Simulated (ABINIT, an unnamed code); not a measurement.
**BaO2 (I4/mmm): G0W0 on several meshes in ABINIT**

How does the mesh move the gap of BaO2 (I4/mmm)?

Method: LDA and many-body steps on it, plane waves, in ABINIT 10.8.3.

## (1) The structure

It takes space group I4/mmm (No. 139, tetragonal). Conventional cell: a = 3.802 Å, b = 3.802 Å, c = 6.779 Å, α = 90.00°, β = 90.00°, γ = 90.00°. Ba has 10 O at 2.65 to 2.79 Å nearest. Nearest to O lie 1 O at 1.48 Å and 5 Ba at 2.65 to 2.79 Å. Farther neighbours and most contacts between anions are not listed.

Structure file:

```cif
data_structure
_symmetry_space_group_name_H-M 'P 1'
_symmetry_Int_Tables_number 1
_cell_length_a 4.3259
_cell_length_b 4.3259
_cell_length_c 4.3259
_cell_angle_alpha 127.869
_cell_angle_beta 127.869
_cell_angle_gamma 76.838
_cell_volume 48.98
loop_
_atom_site_label
_atom_site_type_symbol
_atom_site_fract_x
_atom_site_fract_y
_atom_site_fract_z
_atom_site_occupancy
Ba1 Ba 0.00000 0.00000 0.00000 1
O2 O 0.39070 0.39070 0.00000 1
O3 O 0.60930 0.60930 0.00000 1
```

The cell and positions come from the Crystallography Open Database and are kept as given unless a step says otherwise. Spin-orbit coupling is left out unless a step names it.

## (2) Empty states on the mesh, 4×4×4 mesh, 130 bands

This step: ABINIT 10.8.3; DFT, LDA, plane waves, norm-conserving pseudopotentials.

The sums over transitions need many empty states on a uniform mesh; this step solves for them.

The input, run.abi:

```
acell 3*1.0 Angstrom
rprim 
  -1.900800000000 1.900800000000 3.389300000000
  1.900800000000 -1.900800000000 3.389300000000
  1.900800000000 1.900800000000 -3.389300000000
ntypat 2
znucl 56 8
natom 3
typat 1 2 2
xred 
  0.000000000000 0.000000000000 0.000000000000
  0.390700000000 0.390700000000 0.000000000000
  0.609300000000 0.609300000000 0.000000000000
pp_dirpath "pseudos"
pseudos "Ba.upf, O.upf"
ecut 36
ngkpt 4 4 4
nshiftk 1
shiftk 0 0 0
kptopt 1
chksymbreak 0
irdden 1
istwfk *1
nband 130
prtvol 0
optdriver 6
gwr_task "HDIAGO"
paral_kgb 0
occopt 1
indata_prefix "in"
outdata_prefix "out"
tmpdata_prefix "tmp"
```

Launch:

```bash
OMP_NUM_THREADS=1 mpirun -n 4 abinit run.abi > log
```

Numbers of over 12 decimals in the logs are rounded to 6 here.

The program printed:

```text
.Version 10.8.3 of ABINIT. v10.8.2 released Aug 2026.

 Symmetries : space group I4/m m m (#139); Bravais tI (body-center tetrag.)
[... echo of the input left out ...]
== DATASET  1 ==================================================================
-   mpi_nproc: 4, omp_nthreads: 1 (-1 if OMP is not activated)

--- !DatasetInfo
iteration_state: {dtset: 1, }
dimensions: {natom: 3, nkpt: 13, mband: 130, nsppol: 1, nspinor: 1, nspden: 1, mpw: 3438, }
cutoff_energies: {ecut:  36.0, pawecutdg:  -1.0, }
[...]
Direct band gap semiconductor
 Fundamental gap:     1.995 (eV)
   VBM:     5.349 (eV) at k: [ 5.0000E-01,  5.0000E-01,  5.0000E-01]
   CBM:     7.344 (eV) at k: [ 5.0000E-01,  5.0000E-01,  5.0000E-01]
 Direct gap:         1.995 (eV) at k: [ 5.0000E-01,  5.0000E-01,  5.0000E-01]

== END DATASET(S) ==============================================================
================================================================================

 -outvars: echo values of variables after computation  --------
           etotal      0.0000000000E+00
            nband         130
             nkpt          13
          spgroup         139
 [... the other variables as echoed above ...]

 Calculation completed.
```

Wall time 68 s (4 MPI ranks of Intel Xeon 6975P-C (Granite Rapids), shared host); peak memory 2.8 GiB; 4.5 min of CPU time.

Numbers from this step:

- gap: 1.995 eV
- k of the valence top: 0.5, 0.5, 0.5
- k of the conduction bottom: 0.5, 0.5, 0.5
- least direct gap: 1.995 eV
- k points computed: 13
- lowest point of the top converged band, above the valence top: 86.8869 eV

On this mesh the gap is 1.995 eV.

The density comes from a self-consistent run that is not shown.

## (3) Screening, 4×4×4 mesh, 56 bands, screening to 114.3 eV

The RPA dielectric matrix is built and inverted for each q.

This step: RPA screening on LDA, plane waves, norm-conserving pseudopotentials.

run.abi: that of step 2 with these lines changed.

```diff
@@ -21,10 +21,11 @@
 chksymbreak 0
-irdden 1
 istwfk *1
-nband 130
-prtvol 0
-optdriver 6
-gwr_task "HDIAGO"
-paral_kgb 0
 occopt 1
+irdwfk 1
+optdriver 3
+nband 56
+ecuteps 4.2
+inclvkb 2
+awtr 1
+symchi 1
 indata_prefix "in"
```

The program printed:

```text
.Version 10.8.3 of ABINIT. v10.8.2 released Aug 2026.

 Symmetries : space group I4/m m m (#139); Bravais tI (body-center tetrag.)
[... echo of the input left out ...]
== DATASET  1 ==================================================================
-   mpi_nproc: 4, omp_nthreads: 1 (-1 if OMP is not activated)

--- !DatasetInfo
iteration_state: {dtset: 1, }
dimensions: {natom: 3, nkpt: 13, mband: 56, nsppol: 1, nspinor: 1, nspden: 1, mpw: 3438, }
cutoff_energies: {ecut:  36.0, pawecutdg:  -1.0, }
electrons: {nelect:   2.20000000E+01, charge:   0.00000000E+00, occopt:   1.00000000E+00, tsmear:   1.00000000E-02, }

 SCREENING: Calculation of the susceptibility and dielectric matrices

 Based on a program developped by R.W. Godby, V. Olevano, G. Onida, and L. Reining.
 Incorporated in ABINIT by V. Olevano, G.-M. Rignanese, and M. Torrent.
.Using double precision arithmetic ; gwpc =  8

[... cell and pseudopotentials left out ...]
--------------------------------------------------------------------------------

 ==== K-mesh for the wavefunctions ====
 Number of points in the irreducible wedge :    13
[... list of points left out ...]
 Together with 16 symmetry operations and time-reversal symmetry
 yields    64 points in the full Brillouin Zone.

 ==== Q-mesh for the screening function ====
 Number of points in the irreducible wedge :    13
[... list of points left out ...]
 Together with 16 symmetry operations and time-reversal symmetry
 yields    64 points in the full Brillouin Zone.

 setmesh: FFT mesh size selected  =    45x   45x   45
          total number of points  =        91125

 vcoul_init : cutoff-mode = AUXILIARY_FUNCTION
 q-points for optical limit:   1
     1)      0.000010    0.000020    0.000030

- screening: taking advantage of time-reversal symmetry
- Maximum band index for partially occupied states nbvw = 11
- Remaining bands to be divided among processors   nbcw = 45
- Number of bands treated by each node ~11

 Number of electrons calculated from density =   22.0000; Expected =   22.0000
 average of density, n =  0.066555
 r_s =    1.5308
 omega_plasma =   24.8855 [eV]

 calculating chi0 at frequencies [eV] :
  1    0.000000E+00    0.000000E+00
  2    0.000000E+00    2.488555E+01

--------------------------------------------------------------------------------
  q-point number  1        q = ( 0.000000, 0.000000, 0.000000) [r.l.u.]
--------------------------------------------------------------------------------
[... chi0 elements left out ...]
 For q-point:  0.000010 0.000020 0.000030
  dielectric constant =   3.4515
  dielectric constant without local fields =   3.8082

  Average fulfillment of the sum rule on Im[epsilon] for q-point    1 :     55.46  [%]
[... wings left out ...]
  q-point number  2        q = ( 0.250000, 0.000000, 0.000000) [r.l.u.]
--------------------------------------------------------------------------------
[... chi0 elements left out ...]
  Average fulfillment of the sum rule on Im[epsilon] for q-point    2 :     73.42  [%]

 [... 11 further q-points ...]
```

Elapsed: 67 s, on 4 MPI ranks; peak memory 2.1 GiB; 4.4 min of CPU time.

Numbers from this step:

```yaml
eps_infinity_with_local_fields_on_this_mesh_along_the_program_s_q_direction: 3.451
the_same_without_local_fields: 3.808
plasma_frequency: 24.89 eV
plane_waves_in_the_screening_matrix: 129
```

Local fields lower ε∞ by 9 %.

## (4) 4×4×4

The self-energy is evaluated for the states that the input lists, and the levels follow from it, in one-shot runs by the linearised quasiparticle equation.

This step: G0W0 on LDA, plane waves, norm-conserving pseudopotentials.

run.abi: that of step 3 with these lines changed.

```diff
@@ -24,8 +24,17 @@
 irdwfk 1
-optdriver 3
+optdriver 4
 nband 56
+gwcalctyp 0
+ecutsigx 36
+symsigma 1
+nkptgw 2
+kptgw 
+  0.5000000000 0.5000000000 0.5000000000
+  0.0000000000 0.0000000000 0.0000000000
+bdgw 
+  10 13
+  10 13
 ecuteps 4.2
-inclvkb 2
-awtr 1
-symchi 1
+irdscr 1
+ppmodel 1
 indata_prefix "in"
```

The program printed:

```text
.Version 10.8.3 of ABINIT. v10.8.2 released Aug 2026.

 Symmetries : space group I4/m m m (#139); Bravais tI (body-center tetrag.)
[... echo of the input left out ...]
== DATASET  1 ==================================================================
-   mpi_nproc: 4, omp_nthreads: 1 (-1 if OMP is not activated)

--- !DatasetInfo
iteration_state: {dtset: 1, }
dimensions: {natom: 3, nkpt: 13, mband: 56, nsppol: 1, nspinor: 1, nspden: 1, mpw: 3438, }
cutoff_energies: {ecut:  36.0, pawecutdg:  -1.0, }
electrons: {nelect:   2.20000000E+01, charge:   0.00000000E+00, occopt:   1.00000000E+00, tsmear:   1.00000000E-02, }

 SIGMA: Calculation of the GW corrections

 Based on a program developped by R.W. Godby, V. Olevano, G. Onida, and L. Reining.
 Incorporated in ABINIT by V. Olevano, G.-M. Rignanese, and M. Torrent.
.Using double precision arithmetic ; gwpc =  8

[... cell and pseudopotentials left out ...]
--------------------------------------------------------------------------------

 ==== K-mesh for the wavefunctions ====
 Number of points in the irreducible wedge :    13
[... list of points left out ...]
 Together with 16 symmetry operations and time-reversal symmetry
 yields    64 points in the full Brillouin Zone.

 ==== Q-mesh for screening function ====
 Number of points in the irreducible wedge :    13
[... list of points left out ...]
 Together with 16 symmetry operations and time-reversal symmetry
 yields    64 points in the full Brillouin Zone.

 vcoul_init : cutoff-mode = AUXILIARY_FUNCTION
 q-points for optical limit:   1
     1)      0.000010    0.000020    0.000030
 setmesh: FFT mesh size selected  =    72x   72x   72
          total number of points  =       373248

 Number of electrons calculated from density =   22.0000; Expected =   22.0000
 average of density, n =  0.066555
 r_s =    1.5308
 omega_plasma =   24.8855 [eV]

 === KS Band Gaps ===
  >>>> For spin  1
   Minimum direct gap =   1.9955 [eV], located at k-point      :   0.5000  0.5000  0.5000
   Fundamental gap    =   1.9955 [eV], Top of valence bands at :   0.5000  0.5000  0.5000
                                       Bottom of conduction at :   0.5000  0.5000  0.5000
 SIGMA fundamental parameters:
 PLASMON POLE MODEL  1
 number of plane-waves for SigmaX                 3385
 number of plane-waves for SigmaC and W            129
 number of plane-waves for wavefunctions          3385
 number of bands                                    56
 number of independent spin polarizations            1
 number of spinorial components                      1
 number of k-points in IBZ                          13
 number of q-points in IBZ                          13
 number of symmetry operations                      16
 number of k-points in BZ                           64
 number of q-points in BZ                           64
 number of frequencies for dSigma/dE                 9
 frequency step for dSigma/dE [eV]                0.25
 number of omega for Sigma on real axis              0
 max omega for Sigma on real axis  [eV]           0.00
 zcut for avoiding poles [eV]                     0.10

 EPSILON^-1 parameters (SCR file):
 dimension of the eps^-1 matrix on file            129
 dimension of the eps^-1 matrix used               129
 number of plane-waves for wavefunctions          3385
 number of bands                                    56
 number of q-points in IBZ                          13
 number of frequencies                               2
 number of real frequencies                          1
 number of imag frequencies                          1

 matrix elements of self-energy operator (all in [eV])

 Perturbative Calculation

--- !SelfEnergy_ee
iteration_state: {dtset: 1, }
kpoint     : [   0.500,    0.500,    0.500, ]
spin       : 1
KS_gap     :    1.995
QP_gap     :    3.847
Delta_QP_KS:    1.852
data: !SigmaeeData |
     Band     E0 <VxcDFT>   SigX SigC(E0)      Z dSigC/dE  Sig(E)    E-E0       E
       10   5.349 -19.887 -25.615   4.973   0.784  -0.276 -20.479  -0.592   4.756
       11   5.349 -19.887 -25.615   4.973   0.784  -0.276 -20.479  -0.592   4.756
       12   7.344  -9.380  -4.470  -3.449   0.862  -0.160  -8.121   1.260   8.604
       13   9.523 -19.139 -12.076  -4.149   0.791  -0.265 -16.835   2.304  11.827

--- !SelfEnergy_ee
iteration_state: {dtset: 1, }
kpoint     : [   0.000,    0.000,    0.000, ]
spin       : 1
KS_gap     :    4.392
QP_gap     :    6.583
Delta_QP_KS:    2.191
data: !SigmaeeData |
     Band     E0 <VxcDFT>   SigX SigC(E0)      Z dSigC/dE  Sig(E)    E-E0       E
       10   4.146 -17.593 -23.245   4.657   0.788  -0.269 -18.377  -0.784   3.362
       11   4.146 -17.593 -23.245   4.657   0.788  -0.269 -18.377  -0.784   3.362
       12   8.538  -9.924  -4.713  -3.573   0.859  -0.164  -8.516   1.407   9.945
       13   9.789 -10.366  -5.172  -3.599   0.857  -0.167  -9.000   1.366  11.156

== END DATASET(S) ==============================================================
================================================================================

 -outvars: echo values of variables after computation  --------
           etotal      0.0000000000E+00
            nband          56
             nkpt          13
          spgroup         139
 [... the other variables as echoed above ...]

 Calculation completed.
```

It took 8.6 s on 4 MPI ranks; peak memory 1.9 GiB.

Numbers from this step:

```
G0W0 gap on the points computed              : 3.848 eV
starting gap on the mesh                     : 1.995 eV
k of the valence top                         : 0.5, 0.5, 0.5
k of the conduction bottom                   : 0.5, 0.5, 0.5
Z at the valence top                         : 0.784
Z at the conduction bottom                   : 0.862
least direct G0W0 gap on the computed points : 3.848 eV
```

The gap on the mesh goes from 2.00 eV to 3.85 eV, a correction of +1.85 eV.

## (5) Empty states on the mesh, 6×6×6 mesh, 60 bands

This step: DFT, LDA, plane waves, norm-conserving pseudopotentials.

run.abi: that of step 4 with these lines changed.

```diff
@@ -16,3 +16,3 @@
 ecut 36
-ngkpt 4 4 4
+ngkpt 6 6 6
 nshiftk 1
@@ -21,20 +21,10 @@
 chksymbreak 0
+iscf -2
+irdden 1
 istwfk *1
-occopt 1
-irdwfk 1
-optdriver 4
-nband 56
-gwcalctyp 0
-ecutsigx 36
-symsigma 1
-nkptgw 2
-kptgw 
-  0.5000000000 0.5000000000 0.5000000000
-  0.0000000000 0.0000000000 0.0000000000
-bdgw 
-  10 13
-  10 13
-ecuteps 4.2
-irdscr 1
-ppmodel 1
+nband 60
+nbdbuf 4
+tolwfr 1e-09
+nstep 60
+prtvol 0
 indata_prefix "in"
```

The program printed:

```text
.Version 10.8.3 of ABINIT. v10.8.2 released Aug 2026.

 Symmetries : space group I4/m m m (#139); Bravais tI (body-center tetrag.)
[... echo of the input left out ...]
== DATASET  1 ==================================================================
-   mpi_nproc: 4, omp_nthreads: 1 (-1 if OMP is not activated)

--- !DatasetInfo
iteration_state: {dtset: 1, }
dimensions: {natom: 3, nkpt: 30, mband: 60, nsppol: 1, nspinor: 1, nspden: 1, mpw: 3438, }
cutoff_energies: {ecut:  36.0, pawecutdg:  -1.0, }
[...]
1.44959    1.48776    1.53081    1.57398    1.57398    1.61223    1.66385    1.66848
   1.67613    1.71931    1.71931    1.76034    1.80464    1.83220    1.87442    1.87442
   1.89094    1.91939    1.95815    1.99162
 prteigrs : prtvol=0 or 1, do not print more k-points.

== END DATASET(S) ==============================================================
================================================================================

 -outvars: echo values of variables after computation  --------
            nband          60
             nkpt          30
          spgroup         139
 [... the other variables as echoed above ...]

 Calculation completed.
```

It took 33 s on 4 MPI ranks; peak memory 0.39 GiB.

Numbers from this step:

```yaml
gap: 1.995 eV
k_of_the_valence_top: 0.5, 0.5, 0.5
k_of_the_conduction_bottom: 0.5, 0.5, 0.5
least_direct_gap: 1.995 eV
k_points_computed: 30
lowest_point_of_the_top_converged_band_above_the_valence_top: 45.48 eV
```

On this mesh the gap is 1.995 eV.

(Part 1 of 2 ends here.)

[Paths, hosts, dates, memory and timing lines, banners, echoed tables and standing remarks are left out of the program output.]

[Logs are printed without paths, hosts, clocks, repeated set-up lines and the standing remarks that a program may print on its own settings, such as how far it seeks lower states.]

[Runs of the session that timed out or met a known fault of the program may be left out.]

[Hosts, paths, dates, database ids (printed as entryN), source tags and the programs' standing remarks are cut or masked in the printed files.]

[G0W0 gaps are taken among the corrected bands and points alone; a level outside them can change the order at an edge.]

[Where the unnamed code stands beside ABINIT at settings called matched, ABINIT's density can come from a denser mesh and the files from another edition; pairs whose starting gaps differed by over 0.03 eV were left out, so agreement reads better than it is.]
